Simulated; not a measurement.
# GaAs (F-43m): spin-orbit coupling beyond the local functionals

How far does spin-orbit coupling move the gap of GaAs (F-43m)?

Main program and level: unnamed code; density functionals with and without spin-orbit coupling, plane waves, PAW.

**The experiments to reproduce.**

- Gap 1.51 eV: band-edge emission energy from PL (direct gap at Gamma); photoluminescence, 633 nm excitation; 77 K; bulk crystal (MBE GaAs matrix around a thin InAs wetting layer on semi-insulating GaAs (100)) (“Photoluminescence of InAs/GaAs quantum dots under direct two-photon excitation”, 2020, pmc:7331710).

- Gap 1.418 ± 0.005 eV: direct gap E0 at Gamma from PR; modulated photoreflectance, low-field lineshape fit; 300 K; bulk crystal (semi-insulating GaAs(001) reference substrate) (“Evidence of valence band perturbations in GaAsN/GaAs(001): A combined variable-angle spectroscopic ellipsometry and modulated photoreflectance investigation”, 2008, arxiv:0805.2212).

- Gap 1.42 eV: fundamental direct gap E0 at Gamma, seen as sharp points in Psi and Delta; spectroscopic ellipsometry; 300 K; bulk crystal (semi-insulating GaAs (100) substrate) (“Ellipsometric study of the Electronic Structure of GaMnAs and LT-GaAs”, 2004, arxiv:cond-mat/0404304).

- Gap 1.412 ± 0.01 eV: direct gap E0 at Gamma from ellipsometry; variable-angle spectroscopic ellipsometry, parametric critical-point fit; 300 K; bulk crystal (semi-insulating GaAs(001) reference substrate with native oxide) (“Evidence of valence band perturbations in GaAsN/GaAs(001): A combined variable-angle spectroscopic ellipsometry and modulated photoreflectance investigation”, 2008, arxiv:0805.2212).

## 1. The starting structure

The structure is cubic, space group F-43m (No. 216). The conventional cell has a = 5.654 Å, b = 5.654 Å, c = 5.654 Å, α = 90.00°, β = 90.00°, γ = 90.00°. Nearest to Ga lie 4 As at 2.45 Å. Nearest to As lie 4 Ga at 2.45 Å. Farther neighbours are not listed.

The cell and positions come from the Crystallography Open Database and are kept as given unless a step says otherwise. The default PAW set here is soft_2. Its files were made with PBE.

## 2. HSE06, 4×4×4 mesh

This step: DFT, HSE06, plane waves, PAW.

Input file input.yaml:

```yaml
crystal:
  lattice:
    - [0.0, 2.82685, 2.82685]
    - [2.82685, 0.0, 2.82685]
    - [2.82685, 2.82685, 0.0]
  atoms:
    - { symbol: Ga, position: [0.0, 0.0, 0.0] }
    - { symbol: As, position: [0.25, 0.25, 0.25] }
kpoints:
  mp_grid: { grid: [4, 4, 4] }
  band_path:
    path:
      - [0.0, 0.0, 0.0]
      - [-0.5, -0.5, 0.0]
      - [-0.375, -0.375, 0.25]
      - [-0.375, 0.0, 0.375]
      - [0.0, 0.0, 0.5]
      - [-0.5, -0.25, 0.25]
    npoints: 1
hamiltonian:
  xc: hse06
scf:
  occupations: { method: fixed }
  n_extra_bands: 4
output:
  eigenvalues: true
```

Run with:

```console
> dft run input.yaml --threads 3 --pin off --max-ram 92160MiB --backend cuda --events-out ev --progress --plain --runs-dir out --devices 1 --max-vram 13GiB  # rebuilt from the run's record
```

Numbers of over 12 decimals in the logs are rounded to 6 here.

The program printed:

```text
scf.n_extra_bands = 4 over 14 filled bands (N_el = 28.0): the run solves 18 bands
GPUs: using 1 of 1 available (devices: 1).
Engine: dft, x86_64-unknown-linux-gnu
Pseudopotentials: kind: paw
Pseudopotential: Ga, paw, valence charge 13, recommended cutoff 420 eV (normal), Ga.paw
Pseudopotential: As, paw, valence charge 15, recommended cutoff 420 eV (normal), As.paw
Functional definition: HSE06
  parameter a = 0.25
  parameter omega = 0.11/bohr
  exchange = pbe_x - a*pbe_x_sr(omega) + a*exact_x_sr(omega)
  correlation = pbe_c
davidson cushion auto → on  (no smearing: the cushion is to keep the highest requested band from converging to the state above it; pin scf.eigensolver.cushion to override)
device memory: the entry about to start is reckoned to put 0.8 GiB on a device that reports 37.8 GiB free (of which the cap on the GPU budget leaves the run 13.0 GiB)
GPU FFT provider: cuFFT
GPU libraries: cuBLAS 13.8.2, cuFFT 12.4.0, cuSOLVER 12.3.4
Crystal: 2 atoms, lattice volume = 45.179 Å³
Basis set: ecut = 420 eV, 893 PW (Γ)
Bands: 18, of which v1, the nominal top of the filled ones, is band 14 counted from 1 (13 counted from 0)
Symmetry: 24 space group operations
Space group: F-43m (ITA 216), of the structure as read, at distance tolerance 3.6e-5 Å
k-points: 8 of 64 (time reversal used)
Non-local potential: Ga, projectors of the file, l = 0: 2, l = 1: 2, l = 2: 3, l = 3: 1
Non-local potential: As, projectors of the file, l = 0: 2, l = 1: 2, l = 2: 3, l = 3: 1
PAW form: soft (Blöchl's): semilocal exchange-correlation on the pseudo side does not see the compensation charge
PAW frozen core: Ga, regenerated for the run's functional, and the local potential with it (the file was generated under x = pbe(κ = 0.804, μ = 0.219515), c = pbe(β = 0.066725))
PAW frozen core: As, regenerated for the run's functional, and the local potential with it (the file was generated under x = pbe(κ = 0.804, μ = 0.219515), c = pbe(β = 0.066725))
PAW one-centre angular grid: Ga, 590 points (default); XC on 64 Gauss nodes
PAW one-centre angular grid: As, 590 points (default); XC on 64 Gauss nodes
Initial density: superposition of atomic densities (neutral atoms: chi_scale 0, normalization atom), corrected by the library's trained network
Initial wavefunctions: pseudopotential atomic-orbital guess
GPU buffer pool allocated for 19683 grid points (all kernels)
GPU transforms: local potential and band sums: pruned to the plane-wave sphere, on 25×27×27
Functional: x = pbe(κ = 0.804, μ = 0.219515), c = pbe(β = 0.066725), warm-up for x = pbe(κ = 0.804, μ = 0.219515) + 0.25 (exact − pbe) at short range (hse, ω = 0.207870 Å⁻¹), c = pbe(β = 0.066725); HSE06 as pw.x's `hse` composes it (authors' and Libxc's form: `xc: wpbeh`)
[...]
Frozen-core exchange: fock
SCF iter   1: F=—  HF=-8641.449650 eV  |F-HF|=—  |Δ(HF+E_count)|=         —  Δρ=6.97e-5  dr2=2.11e-6  ethr=1.13e-6  ⟨swp⟩=2.8  Hψ=334  notcnv=0
preconditioner: auto → none  [insulator: Δε(μ)=1.473 eV  Ē_g=17.965 eV  n_scr=14 (ndim 8)  ℏωp=23.4 eV  f_vac=0.088]
iter 2 solved again at ethr=5.96e-10 eV; its pass at ethr=5.98e-9 eV (dr2=1.67e-7 eV) is discarded
SCF iter   2: F=—  HF=-8641.449650 eV  |F-HF|=—  |Δ(HF+E_count)|=   7.57e-7  Δρ=2.77e-5  dr2=2.97e-7  ethr=5.96e-10  ⟨swp⟩=2.0  Hψ=886  notcnv=0
SCF iter   3: F=—  HF=-8641.449651 eV  |F-HF|=—  |Δ(HF+E_count)|=   7.31e-7  Δρ=1.60e-5  dr2=1.24e-7  ethr=5.96e-10  ⟨swp⟩=3.8  Hψ=472  notcnv=0
SCF iter   4: F=-8641.449651 eV  HF=-8641.449651 eV  |F-HF|=2.03e-8  |Δ(HF+E_count)|=   2.66e-8  Δρ=1.61e-6  dr2=2.95e-9  ethr=3.89e-10  ⟨swp⟩=3.0  Hψ=369  notcnv=0
SCF 3 converged in 4 iterations: F = -8641.449651 eV  dr2 = 2.95e-9
hybrid outer 2: dexx = +9.400e-7 eV, tail = 1.08e-7 eV, Δε = 2.88e-3 eV (about 1.84e-4 eV left of the loop's levels)
device memory: the entry about to start is reckoned to put 0.3 GiB on a device that reports 47.2 GiB free (of which the cap on the GPU budget leaves the run 13.0 GiB)
NSCF: frozen V_eff on 6 k-points
hybrid SCF converged: 2 outer / 11 inner (+3 warm-up), last move |dexx| = 9.40e-7 eV, tail = 1.08e-7 eV
Stability not checked: this state was not tested for a lower state beside it, because the functional holds exact exchange (a hybrid, or Hartree-Fock), whose exchange loop this test does not read (fock_operator; see scf.lower_state_search)
Free energy (F): -8641.449651 eV
Frozen-core exchange: fock
Harris-Foulkes:  -8641.449651 eV  (|F-HF|=2.03e-8)
Internal energy: -8641.449651 eV  (E = F + TS)
E sigma→0 (E₀):  -8641.449651 eV
Fermi energy:    7.789767 eV
--- Per-component energies (eV) ---
  E_band       = -386.391223
  E_kinetic    = 218.102759
  E_local      = -3921.360659  (includes V_loc(G=0)·N_el)
  E_nonlocal   = -244.354639
  E_hartree    = 1981.009032
  E_xc         = -119.318010
  E_vxc        = -109.944189  (∫ρ·V_xc dr)
  E_exx        = -109.414635  (= α·E_x^exact, valence–valence)
  E_paw        = -3746.737575  (= ΣΔE_a)
  E_vpaw       = -72.023822  (= ΣTr[D̂ρ^β])
  E_aug_tail   = -0.000141  (compensation charges beyond the density's cutoff)
  E_ewald      = -2698.727786
  E_core_change = -0.647998  (= ΣΔE_core)
  E_smearing   = -0.000000  (= −TS)
  E_closure    = 0.000000  (closes the sum)
  Σ components = -8641.449651   (vs F -8641.449651, Δ=0.00e0)
--- Band table (eV; the first three rows and the last of 8) ---
  k-point 0: bands = [... 10 lower, -6.1383, 7.7898, 7.7898, 7.7898, 9.2632, 12.3313, 12.3313, 12.3313]
  k-point 1: bands = [... 10 lower, -5.3903, 3.4108, 7.0676, 7.0676, 10.0760, 13.2488, 13.2488, 14.7418]
  k-point 2: bands = [... 10 lower, -4.2115, 0.5902, 6.5573, 6.5573, 9.5862, 13.2527, 13.2527, 16.4412]
  k-point 7: bands = [... 10 lower, -3.3229, 0.6321, 3.9669, 4.2008, 13.2574, 13.4354, 14.1857, 14.6591]
```

The job ended after 11 s (1 × NVIDIA H100 80GB HBM3 (shared by 6 runs) with 3 threads of AMD EPYC 7R13 (Zen 3), shared host; peak memory 1 GiB; 12 s of CPU time).

This step gave:

```yaml
gap: 1.473 eV
valence_top_at: Γ
conduction_bottom_at: Γ
least_direct_gap: 1.473 eV
exact_exchange_fraction: 0.25
```

The gap is direct, at Γ.

## 3. HSE06+SOC, 4×4×4 mesh

Spin-orbit coupling can split or shift the edges; a non-collinear run measures by how much.

This step: DFT, HSE06 with spin-orbit coupling, plane waves, PAW.

input.yaml: that of step 2 with these lines changed.

```diff
@@ -22,4 +22,7 @@
 scf:
-  occupations: { method: fixed }
-  n_extra_bands: 4
+  occupations: { method: fermi_dirac, width: 0.02 }
+  n_extra_bands: 8
+magnetization:
+  noncollinear: true
+  spin_orbit: true
 output:
```

The program printed:

```text
[...]
GPUs: using 1 of 1 available (devices: 1).
[...]
non-collinear run that drives no moment, with spin-orbit: no starting moment large enough to seed its density (crystal.atoms[].spin), no starting occupations that ask for one, no magnetisation constraint and no magnetic field, so the semilocal B_xc is pinned to zero
[...]
GPU FFT provider: cuFFT
GPU libraries: cuBLAS 13.8.2, cuFFT 12.4.0, cuSOLVER 12.3.4
Crystal: 2 atoms, lattice volume = 45.179 Å³
Basis set: ecut = 420 eV, 893 PW (Γ)
Bands: 36, of which v1, the nominal top of the filled ones, is band 28 counted from 1 (27 counted from 0)
Symmetry: 24 space group operations + 24 with time reversal
[...]
k-points: 8 of 64 (time reversal used)
Projection manifold: j_resolved (fully-relativistic pseudo-atomic orbitals)
[...]
GPU buffer pool allocated for 19683 grid points (all kernels)
[...]
SCF iter   1: F=—  HF=-8639.818308 eV  |F-HF|=—  |Δ(HF+E_count)|=         —  Δρ=3.84e-2  dr2=4.07e-1  dr2_m=0.00e0 (ungated)  ethr=1.00e-1  |M|=0.00e0 ∫|m|=0.00e0 μB  |m|>n=0.0e0 m-floor=0.0e0 τ_xc=0.0e0  β_m=0.30  ⟨swp⟩=4.5  Hψ=991  notcnv=0
[...]
SCF iter   6: F=-8639.869449 eV  HF=-8639.869449 eV  |F-HF|=3.72e-7  |Δ(HF+E_count)|=   3.11e-5  Δρ=1.28e-4  dr2=9.72e-6  dr2_m=0.00e0 (ungated)  ethr=6.43e-7  |M|=0.00e0 ∫|m|=0.00e0 μB  |m|>n=0.0e0 m-floor=0.0e0 τ_xc=0.0e0  ⟨swp⟩=4.0  Hψ=773  notcnv=0
SCF 1 stopped early in 6 iterations: F = -8639.869449 eV  dr2 = 9.72e-6
[...]
GPU FFT provider: cuFFT
GPU libraries: cuBLAS 13.8.2, cuFFT 12.4.0, cuSOLVER 12.3.4
Projection manifold: j_resolved (fully-relativistic pseudo-atomic orbitals)
[...]
GPU buffer pool allocated for 19683 grid points (all kernels)
[...]
Frozen-core exchange: fock
SCF iter   1: F=—  HF=-8640.113987 eV  |F-HF|=—  |Δ(HF+E_count)|=         —  Δρ=1.29e-2  dr2=2.90e-2  dr2_m=0.00e0 (ungated)  ethr=3.47e-7  |M|=0.00e0 ∫|m|=0.00e0 μB  |m|>n=0.0e0 m-floor=0.0e0 τ_xc=0.0e0  β_m=0.30  ⟨swp⟩=6.2  Hψ=1480  notcnv=0
[...]
SCF iter   7: F=-8640.103456 eV  HF=-8640.103461 eV  |F-HF|=5.29e-6  |Δ(HF+E_count)|=   1.12e-4  Δρ=1.62e-4  dr2=7.77e-6  dr2_m=0.00e0 (ungated)  ethr=3.82e-8  |M|=0.00e0 ∫|m|=0.00e0 μB  |m|>n=0.0e0 m-floor=0.0e0 τ_xc=0.0e0  ⟨swp⟩=4.0  Hψ=799  notcnv=0
SCF 2 stopped early in 7 iterations: F = -8640.103456 eV  dr2 = 7.77e-6
hybrid outer 1: dexx = +1.018e-2 eV, tail = 8.07e-5 eV
GPU FFT provider: cuFFT
GPU libraries: cuBLAS 13.8.2, cuFFT 12.4.0, cuSOLVER 12.3.4
Projection manifold: j_resolved (fully-relativistic pseudo-atomic orbitals)
GPU buffer pool allocated for 19683 grid points (all kernels)
[...]
Frozen-core exchange: fock
SCF iter   1: F=—  HF=-8640.103543 eV  |F-HF|=—  |Δ(HF+E_count)|=         —  Δρ=5.86e-5  dr2=1.03e-6  dr2_m=0.00e0 (ungated)  ethr=1.44e-6  |M|=0.00e0 ∫|m|=0.00e0 μB  |m|>n=0.0e0 m-floor=0.0e0 τ_xc=0.0e0  β_m=0.30  ⟨swp⟩=2.9  Hψ=630  notcnv=0
[...]
SCF iter   4: F=-8640.103547 eV  HF=-8640.103547 eV  |F-HF|=1.05e-9  |Δ(HF+E_count)|=   3.08e-9  Δρ=5.13e-6  dr2=1.61e-8  dr2_m=0.00e0 (ungated)  ethr=1.46e-11  |M|=0.00e0 ∫|m|=0.00e0 μB  |m|>n=0.0e0 m-floor=0.0e0 τ_xc=0.0e0  ⟨swp⟩=4.1  Hψ=1354  notcnv=0
eigensolver tolerance schedule calibrated: the retry pair's looser diagonalisation under-reported the residual by θ = 0.16 (0.11/decade); ethr = c·dr2/N_el runs at the constant in force after the calibration composes with the one it found (an armed cap, an earlier calibration), c = 8.3e-2
SCF 3 converged in 4 iterations: F = -8640.103547 eV  dr2 = 1.61e-8
[...]
NSCF: frozen V_eff on 6 k-points
[...]
Magnetization: |M| = 0.0000 μB,  M = (+0.0000, +0.0000, +0.0000) μB
Absolute magnetization: 0.0000 μB (∫|m|)
  site 0: m = (+0.0000, +0.0000, +0.0000) μB, |m| = 0.0000 μB  (R = 1.01 Å)
  site 1: m = (+0.0000, +0.0000, +0.0000) μB, |m| = 0.0000 μB  (R = 1.01 Å)
Free energy (F): -8640.103547 eV
Frozen-core exchange: fock
[...]
Internal energy: -8640.103547 eV  (E = F + TS)
E sigma→0 (E₀):  -8640.103547 eV
Fermi energy:    8.593404 eV
[...]
--- Band table (eV; the first three rows and the last of 8) ---
  k-point 0: bands = [... 24 lower, 7.9088, 7.9088, 7.9088, 7.9088, 9.2641, 9.2641, 12.2038, 12.2038, ... 4 higher]
  k-point 1: bands = [... 24 lower, 6.9522, 6.9522, 7.1779, 7.1813, 10.0752, 10.0752, 13.1874, 13.1874, ... 4 higher]
  k-point 2: bands = [... 24 lower, 6.4435, 6.4435, 6.6670, 6.6670, 9.5861, 9.5861, 13.2120, 13.2120, ... 4 higher]
  k-point 7: bands = [... 24 lower, 3.8923, 4.0277, 4.1822, 4.2261, 13.2059, 13.2580, 13.4058, 13.5111, ... 4 higher]
```

It took 29 s on 1 × NVIDIA H100 80GB HBM3 (shared by 6 runs) with 3 threads; peak memory 1.3 GiB.

This step gave:

- gap: 1.355 eV
- valence top at: Γ
- conduction bottom at: Γ
- least direct gap: 1.355 eV
- exact-exchange fraction: 0.25

The gap stands −0.12 eV against HSE06.

## 4. Together

Times are wall times on 1 × NVIDIA H100 80GB HBM3 (shared by 6 runs) with 3 threads of AMD EPYC 7R13 (Zen 3), shared host, good to a factor of about two.

```tsv
level	gap (eV)	with coupling (eV)	change (eV)	time	with coupling
HSE06	1.47	1.36	−0.12	11 s	29 s
```

## 5. Summary of results

- HSE06: 1.47 eV
- HSE06+SOC: 1.36 eV

What this shows: Spin-orbit coupling changes the gap by −0.12 eV and the least direct gap by −0.12 eV. Against experiment, by HSE06+SOC: the direct gap of 1.36 eV lies −0.15 eV from the measured 1.51 eV (exciton, 77 K, 2020); the direct gap of 1.36 eV lies −0.06 eV from the measured 1.418 ± 0.005 eV (direct, 300 K, 2008); the direct gap of 1.36 eV lies −0.06 eV from the measured 1.42 eV (direct, 300 K, 2004); the direct gap of 1.36 eV lies −0.06 eV from the measured 1.412 ± 0.01 eV (direct, 300 K, 2008). An exciton line or allowed optical edge lies below the quasiparticle gap by the binding energy; a forbidden edge can push the onset above it. The lattice is static and excitons are left out.

[Paths, hosts, dates, memory and timing lines, banners, echoed tables and standing remarks are left out of the program output.]

[Logs are printed without paths, hosts, clocks, repeated set-up lines and the standing remarks that a program may print on its own settings, such as how far it seeks lower states.]

[Runs of the session that timed out or met a known fault of the program may be left out.]

[Cells called generated may have been cut or substituted from an entry of the Crystallography Open Database or the Materials Project.]

[Hosts, paths, dates, database ids (printed as entryN), source tags and the programs' standing remarks are cut or masked in the printed files.]

[A measured exciton line marks the direct gap, and lies below it by the binding energy; an indirect gap isn't to be set against it.]
